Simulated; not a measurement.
**One crystal, many levels of theory: Be5Pt (F-43m)**

What gap does each level of theory give for Be5Pt (F-43m), and in what time?

Program: an electronic-structure code. Level of theory: density functionals, hybrids and G0W0, plane waves, PAW. Results are calculated unless marked as measured.

**What was measured.**

- Gap 30 meV: upper bound on transport gap from Arrhenius analysis of resistivity; Arrhenius fit of electrical resistivity in diamond anvil cell; bulk crystal (arc-melted polycrystal, slightly Be-rich with Be inclusions) (“Remarkable low-energy properties of the pseudogapped semimetal Be5Pt”, 2020, arxiv:2005.08327).

This is a report of a sequence of runs, with most program output left out.

In doubt: masses and optical values from hybrid runs of this build are listed as unsure (steps 7, 8), which bears on the screening that GW takes from such a start.

## 1. Starting point

It takes space group F-43m (No. 216, cubic). Conventional cell: a = 5.963 Å, b = 5.963 Å, c = 5.963 Å, α = 90.00°, β = 90.00°, γ = 90.00°. Nearest to Be lie 12 Be at 2.47 Å and 4 Pt at 2.58 Å. Nearest to Be lie 9 Be at 2.10 to 2.47 Å and 3 Pt at 2.47 Å. Nearest to Pt lie 16 Be at 2.47 to 2.58 Å. Farther neighbours are not listed.

Coordinates:

```cif
data_structure
_symmetry_space_group_name_H-M 'F-43m'
_symmetry_Int_Tables_number 216
_cell_length_a 5.9626
_cell_length_b 5.9626
_cell_length_c 5.9626
_cell_angle_alpha 90.000
_cell_angle_beta 90.000
_cell_angle_gamma 90.000
_cell_volume 211.99
loop_
_atom_site_label
_atom_site_type_symbol
_atom_site_symmetry_multiplicity
_atom_site_Wyckoff_symbol
_atom_site_fract_x
_atom_site_fract_y
_atom_site_fract_z
_atom_site_occupancy
Be1 Be 4 d 0.25000 0.25000 0.75000 1
Be2 Be 16 e 0.87574 0.37574 0.87574 1
Pt1 Pt 4 a 0.00000 0.00000 0.00000 1
```

The cell and positions are those that the Materials Project relaxed with its own functionals (PBE, PBE+U or r2SCAN), kept fixed. Spin-orbit coupling is left out unless a step names it.

The logs state that the PAW files were generated under PBE.

## 2. LDA on the 6×6×6 mesh

Levels along a band path and on the mesh show where this functional puts the band edges.

This step: DFT, LDA, plane waves, PAW; PAW set soft_1.

The input, input.yaml:

```yaml
crystal:
  lattice:
    - [0.0, 2.98130207, 2.98130207]
    - [2.98130207, 0.0, 2.98130207]
    - [2.98130207, 2.98130207, 0.0]
  atoms:
    - { symbol: Be, position: [0.25, 0.25, 0.25] }
    - { symbol: Be, position: [0.62426262, 0.62426262, 0.12721213] }
    - { symbol: Be, position: [0.62426262, 0.12721213, 0.62426262] }
    - { symbol: Be, position: [0.12721213, 0.62426262, 0.62426262] }
    - { symbol: Be, position: [0.62426262, 0.62426262, 0.62426262] }
    - { symbol: Pt, position: [0.0, 0.0, 0.0] }
kpoints:
  mp_grid: { grid: [6, 6, 6] }
  band_path:
    path:
      - [[0.0, 0.0, 0.0], [-0.5, -0.5, 0.0], [-0.375, -0.375, 0.25]]
      - [[-0.375, 0.0, 0.375], [0.0, 0.0, 0.0], [0.0, 0.0, 0.5], [-0.5, -0.25, 0.25], [-0.5, -0.5, 0.0]]
    npoints: 10
hamiltonian:
  xc: lda
  pseudopotentials: { kind: paw, paw: { folder: soft_1 }, xc_functional: pbe }
scf:
  occupations: { method: fermi_dirac, width: 0.02 }
  n_extra_bands: 6
output:
  eigenvalues: true
  write_density: true
  write_potential: true
  elf: true
  volumetric_format: npy
```

Started as:

```bash
$ dft run input.yaml --threads 4 --pin off --max-ram 138240MiB --backend cuda --events-out ev --progress --plain --runs-dir out --devices 1 --max-vram 26GiB
```

The job ended after 3.3 s (1 × NVIDIA H100 80GB HBM3 (shared by 3 runs) with 4 threads of AMD EPYC 7R13 (Zen 3), shared host; peak memory 0.89 GiB).

This step gave:

| Quantity | Value |
| --- | --- |
| filled bands | 14 |
| gap | 0.1729 eV |
| valence top at | k = (-0.150, 0.000, 0.150) |
| conduction bottom at | X |
| least direct gap | 0.7741 eV |

Over mesh and path the gap is 0.173 eV, from k = (-0.150, 0.000, 0.150) to k = (-0.500, -0.500, 0.000). The least direct gap found is 0.774 eV, at k = (-0.500, -0.250, 0.250).

## 3. LDA+SOC on the 6×6×6 mesh

This run has two-component orbitals with spin-orbit coupling.

This step: DFT, LDA with spin-orbit coupling, plane waves, PAW; PAW set soft_1.

input.yaml, the sections that differ from step 2:

```yaml
kpoints:
  mp_grid: { grid: [6, 6, 6] }
  band_path:
    path:
      - [0.0, 0.0, 0.0]
      - [-0.5, -0.5, 0.0]
      - [-0.375, -0.375, 0.25]
      - [-0.375, 0.0, 0.375]
      - [0.0, 0.0, 0.5]
      - [-0.5, -0.25, 0.25]
      - [-0.15, 0.0, 0.15]
    npoints: 1
hamiltonian:
  xc: lda
  pseudopotentials: { kind: paw_fr, paw: { folder: soft_1 }, xc_functional: pbe }
scf:
  occupations: { method: fermi_dirac, width: 0.02 }
  n_extra_bands: 12
magnetization:
  noncollinear: true
  spin_orbit: true
# crystal, output: as in step 2
```

Elapsed: 5.7 s, on 1 × NVIDIA H100 80GB HBM3 (shared by 3 runs) with 4 threads; peak memory 0.91 GiB; 7.9 s of CPU time.

This step gave:

| Item | Value |
| --- | --- |
| gap | 0.09068 eV |
| valence top at | k = (-0.150, 0.000, 0.150) |
| conduction bottom at | W |
| least direct gap | 0.6750 eV |

Over mesh and listed points the gap is 0.091 eV, from k = (-0.150, 0.000, 0.150) to k = (-0.500, -0.250, 0.250). The least direct gap found is 0.675 eV, at k = (-0.500, -0.250, 0.250). A gap this narrow can be one between bands that have crossed; their order was not checked. It is no wider than five times the smearing of 0.02 eV. LDA+SOC against LDA: 0.091 − 0.173 = −0.082 eV. Mesh, set of files and cutoff are the same, but the conduction bottom lies at another k point, so this need not be the shift of one pair of states. The spin-orbit run sees mesh and listed points alone, so its gap is an upper bound: the coupling can move an edge off these points, the more so as this crystal has no centre of inversion, and the change over the zone, its sign included where it is small, is not known. The order of the bands was not checked, so with a gap cut this far they may have crossed.

## 4. HSE06 on the 4×4×4 mesh

HSE06 mixes in a quarter of exact exchange at short range.

This step: DFT, HSE06, plane waves, PAW; PAW set soft_1.

input.yaml, as its differences from that of step 3:

```diff
@@ -13,3 +13,3 @@
 kpoints:
-  mp_grid: { grid: [6, 6, 6] }
+  mp_grid: { grid: [4, 4, 4] }
   band_path:
@@ -25,10 +25,7 @@
 hamiltonian:
-  xc: lda
-  pseudopotentials: { kind: paw_fr, paw: { folder: soft_1 }, xc_functional: pbe }
+  xc: hse06
+  pseudopotentials: { kind: paw, paw: { folder: soft_1 } }
 scf:
-  occupations: { method: fermi_dirac, width: 0.02 }
-  n_extra_bands: 12
-magnetization:
-  noncollinear: true
-  spin_orbit: true
+  occupations: { method: fixed }
+  n_extra_bands: 6
 output:
```

The job ended after 9.7 s (1 × NVIDIA H100 80GB HBM3 (shared by 3 runs) with 4 threads; peak memory 1.1 GiB; 16 s of CPU time).

Numbers from this step:

```
gap                     : 0.3746 eV
valence top at          : k = (-0.150, 0.000, 0.150)
conduction bottom at    : X
least direct gap        : 1.117 eV
exact-exchange fraction : 0.25
```

Over mesh and listed points the gap is 0.375 eV, from k = (-0.150, 0.000, 0.150) to k = (-0.500, -0.500, 0.000). The least direct gap found is 1.117 eV, at k = (-0.500, -0.250, 0.250). On the 4×4×4 mesh alone the same run gives 0.702 eV, so that mesh misses an edge of HSE06: 0.702 − 0.375 = +0.327 eV. HSE06 against LDA: 0.375 − 0.173 = +0.202 eV. The runs also differ in mesh (6×6×6 and 4×4×4) and occupations, so how much of this comes from the functional alone is not known. The program's warnings for this run: metallic iterate.

## 5. HSE06+SOC on the 4×4×4 mesh

This step: DFT, HSE06 with spin-orbit coupling, plane waves, PAW; PAW set soft_1.

input.yaml, as its differences from that of step 4:

```diff
@@ -26,11 +26,10 @@
   xc: hse06
-  pseudopotentials: { kind: paw, paw: { folder: soft_1 } }
+  pseudopotentials: { kind: paw_fr, paw: { folder: soft_1 } }
 scf:
-  occupations: { method: fixed }
-  n_extra_bands: 6
+  occupations: { method: fermi_dirac, width: 0.02 }
+  n_extra_bands: 12
+magnetization:
+  noncollinear: true
+  spin_orbit: true
 output:
   eigenvalues: true
-  write_density: true
-  write_potential: true
-  elf: true
-  volumetric_format: npy
```

Run time: 21 s. Hardware: 1 × NVIDIA H100 80GB HBM3 (shared by 3 runs) with 4 threads; peak memory 1.5 GiB.

This step gave:

```
gap                     : 0.3617 eV
valence top at          : k = (-0.150, 0.000, 0.150)
conduction bottom at    : W
least direct gap        : 1.016 eV
exact-exchange fraction : 0.25
```

Over mesh and listed points the gap is 0.362 eV, from k = (-0.150, 0.000, 0.150) to k = (-0.500, -0.250, 0.250). The least direct gap found is 1.016 eV, at k = (-0.500, -0.250, 0.250). HSE06+SOC against HSE06: 0.362 − 0.375 = −0.013 eV. Mesh, set of files and cutoff are the same, but the conduction bottom lies at another k point, so this need not be the shift of one pair of states. The spin-orbit run sees mesh and listed points alone, so its gap is an upper bound: the coupling can move an edge off these points, the more so as this crystal has no centre of inversion, and the change over the zone, its sign included where it is small, is not known.

## 6. G0W0@LDA, 6×6×6 mesh, 891 empty bands, screening to 380 eV, hard PAW files

G0W0 replaces the xc potential by a self-energy built once from the orbitals of the start. Levels are corrected in the window of bands that the input names, at points of the mesh.

This step: G0W0 on LDA, plane waves, PAW.

The input, input.yaml:

```yaml
crystal:
  lattice:
    - [0.0, 2.98130207, 2.98130207]
    - [2.98130207, 0.0, 2.98130207]
    - [2.98130207, 2.98130207, 0.0]
  atoms:
    - { symbol: Be, position: [0.25, 0.25, 0.25] }
    - { symbol: Be, position: [0.62426262, 0.62426262, 0.12721213] }
    - { symbol: Be, position: [0.62426262, 0.12721213, 0.62426262] }
    - { symbol: Be, position: [0.12721213, 0.62426262, 0.62426262] }
    - { symbol: Be, position: [0.62426262, 0.62426262, 0.62426262] }
    - { symbol: Pt, position: [0.0, 0.0, 0.0] }
kpoints:
  mp_grid: { grid: [6, 6, 6] }
hamiltonian:
  xc: lda
  pseudopotentials: { kind: paw, source: dft }
scf:
  occupations: { method: fixed }
gw:
  n_empty_bands: 891
  ecut_chi: 380
  qp_bands: [v2, c2]
  qp_kpoints: band_edges
  screening: { model: contour_deformation }
```

It took 2.1 min on 1 × NVIDIA H100 80GB HBM3 (shared by 3 runs) with 4 threads; peak memory 4.9 GiB; 4.2 min of CPU time.

This step gave:

* bands summed: 910
* RPA ε∞ on this mesh (eigenvalues): 23.24, 23.24, 23.24
* plane waves in the screening matrix: 893
* G0W0 gap over the corrected points: 0.5053 eV
* k of the valence top: 0, 0.1667, -0.1667
* k of the conduction bottom: 0, -0.5, -0.5
* starting gap on the mesh: 0.2801 eV
* Z at the valence top: 0.7859
* Z at the conduction bottom: 0.7602
* least direct G0W0 gap over the corrected points: 1.548 eV

Over 11 of 16 irreducible mesh points the G0W0 gap is 0.505 eV, from k = (0.000, 0.167, -0.167) to k = (0.000, -0.500, -0.500). The LDA gap of this run on the mesh is 0.280 eV. The two states that bound the G0W0 gap lie that far apart at the start, so the correction of the gap is 0.505 − 0.280 = +0.225 eV. The program's warnings for this run: metallic iterate.

## 7. G0W0@HSE06, 6×6×6 mesh, 315 empty bands, screening to 190 eV, hard PAW files

This step: G0W0 on HSE06, plane waves, PAW.

input.yaml, as its differences from that of step 6:

```diff
@@ -15,3 +15,3 @@
 hamiltonian:
-  xc: lda
+  xc: hse06
   pseudopotentials: { kind: paw, source: dft }
@@ -20,4 +20,4 @@
 gw:
-  n_empty_bands: 891
-  ecut_chi: 380
+  n_empty_bands: 315
+  ecut_chi: 190.0
   qp_bands: [v2, c2]
```

It took 99 s on 1 × NVIDIA H100 80GB HBM3 (shared by 3 runs) with 4 threads; peak memory 2.9 GiB.

Numbers from this step:

* bands summed: 334
* RPA ε∞ on this mesh (eigenvalues): 17.90, 17.90, 17.90
* plane waves in the screening matrix: 331
* G0W0 gap over the corrected points: 0.6845 eV
* k of the valence top: 0, 0.1667, -0.1667
* k of the conduction bottom: 0.1667, -0.5, -0.3333
* starting gap on the mesh: 0.5004 eV
* Z at the valence top: 0.8053
* Z at the conduction bottom: 0.7892
* least direct G0W0 gap over the corrected points: 1.743 eV

Over 12 of 16 irreducible mesh points the G0W0 gap is 0.685 eV, from k = (0.000, 0.167, -0.167) to k = (0.167, -0.500, -0.333). The HSE06 gap of this run on the mesh is 0.500 eV. Other states bound it: the two that bound the G0W0 gap lie 0.558 eV apart in HSE06, so state for state the correction is 0.685 − 0.558 = +0.127 eV, while gap against gap it is 0.685 − 0.500 = +0.185 eV. G0W0@HSE06 against G0W0@LDA with 334 bands (a further run, in the table below): 0.685 − 0.585 = +0.100 eV, with the same mesh, files and cutoffs, and both edges at the same k points. The program's warnings for this run: metallic iterate.

## 8. G0W0@PBE0, 6×6×6 mesh, 315 empty bands, screening to 190 eV, hard PAW files

This step: G0W0 on PBE0, plane waves, PAW.

input.yaml, as its differences from that of step 7:

```diff
@@ -15,3 +15,3 @@
 hamiltonian:
-  xc: hse06
+  xc: pbe0
   pseudopotentials: { kind: paw, source: dft }
```

Wall time 98 s (1 × NVIDIA H100 80GB HBM3 (shared by 3 runs) with 4 threads); peak memory 2.7 GiB.

Numbers from this step:

```
bands summed                                    : 334
RPA ε∞ on this mesh (eigenvalues)               : 14.50, 14.50, 14.50
plane waves in the screening matrix             : 331
G0W0 gap over the corrected points              : 0.7664 eV
k of the valence top                            : 0, 0.1667, -0.1667
k of the conduction bottom                      : 0.1667, -0.5, -0.3333
starting gap on the mesh                        : 1.108 eV
Z at the valence top                            : 0.8183
Z at the conduction bottom                      : 0.8040
least direct G0W0 gap over the corrected points : 1.835 eV
```

Over 12 of 16 irreducible mesh points the G0W0 gap is 0.766 eV, from k = (0.000, 0.167, -0.167) to k = (0.167, -0.500, -0.333). The PBE0 gap of this run on the mesh is 1.108 eV. Other states bound it: the two that bound the G0W0 gap lie 1.133 eV apart in PBE0, so state for state the correction is 0.766 − 1.133 = −0.367 eV, while gap against gap it is 0.766 − 1.108 = −0.342 eV. G0W0@PBE0 against G0W0@HSE06 with 334 bands: 0.766 − 0.685 = +0.081 eV, with the same mesh, files and cutoffs, and both edges at the same k points. The program's warnings for this run: coarse exchange mesh; metallic iterate.

[end of part 1 of 2]

[Paths, hosts, dates, memory and timing lines, banners, echoed tables and standing remarks are left out of the program output.]

[Logs are printed without paths, hosts, clocks, repeated set-up lines and the standing remarks that a program may print on its own settings, such as how far it seeks lower states.]

[Runs of the session that timed out or met a known fault of the program may be left out.]

[Cells called generated may have been cut or substituted from an entry of the Crystallography Open Database or the Materials Project.]

[Hosts, paths, dates, database ids (printed as entryN), source tags and the programs' standing remarks are cut or masked in the printed files.]

[Where an RPA ε∞ is given, it is that of the G0W0 mesh and is not shown converged in it. Names of k-points follow the symmetry that the program found, which can be lower than the space group named. Band edges on a path are those of the sampled points; other points can move an edge, and change direct to indirect where valleys lie close.]

[Hybrid gaps are those of their k-mesh and are not shown converged in it.]
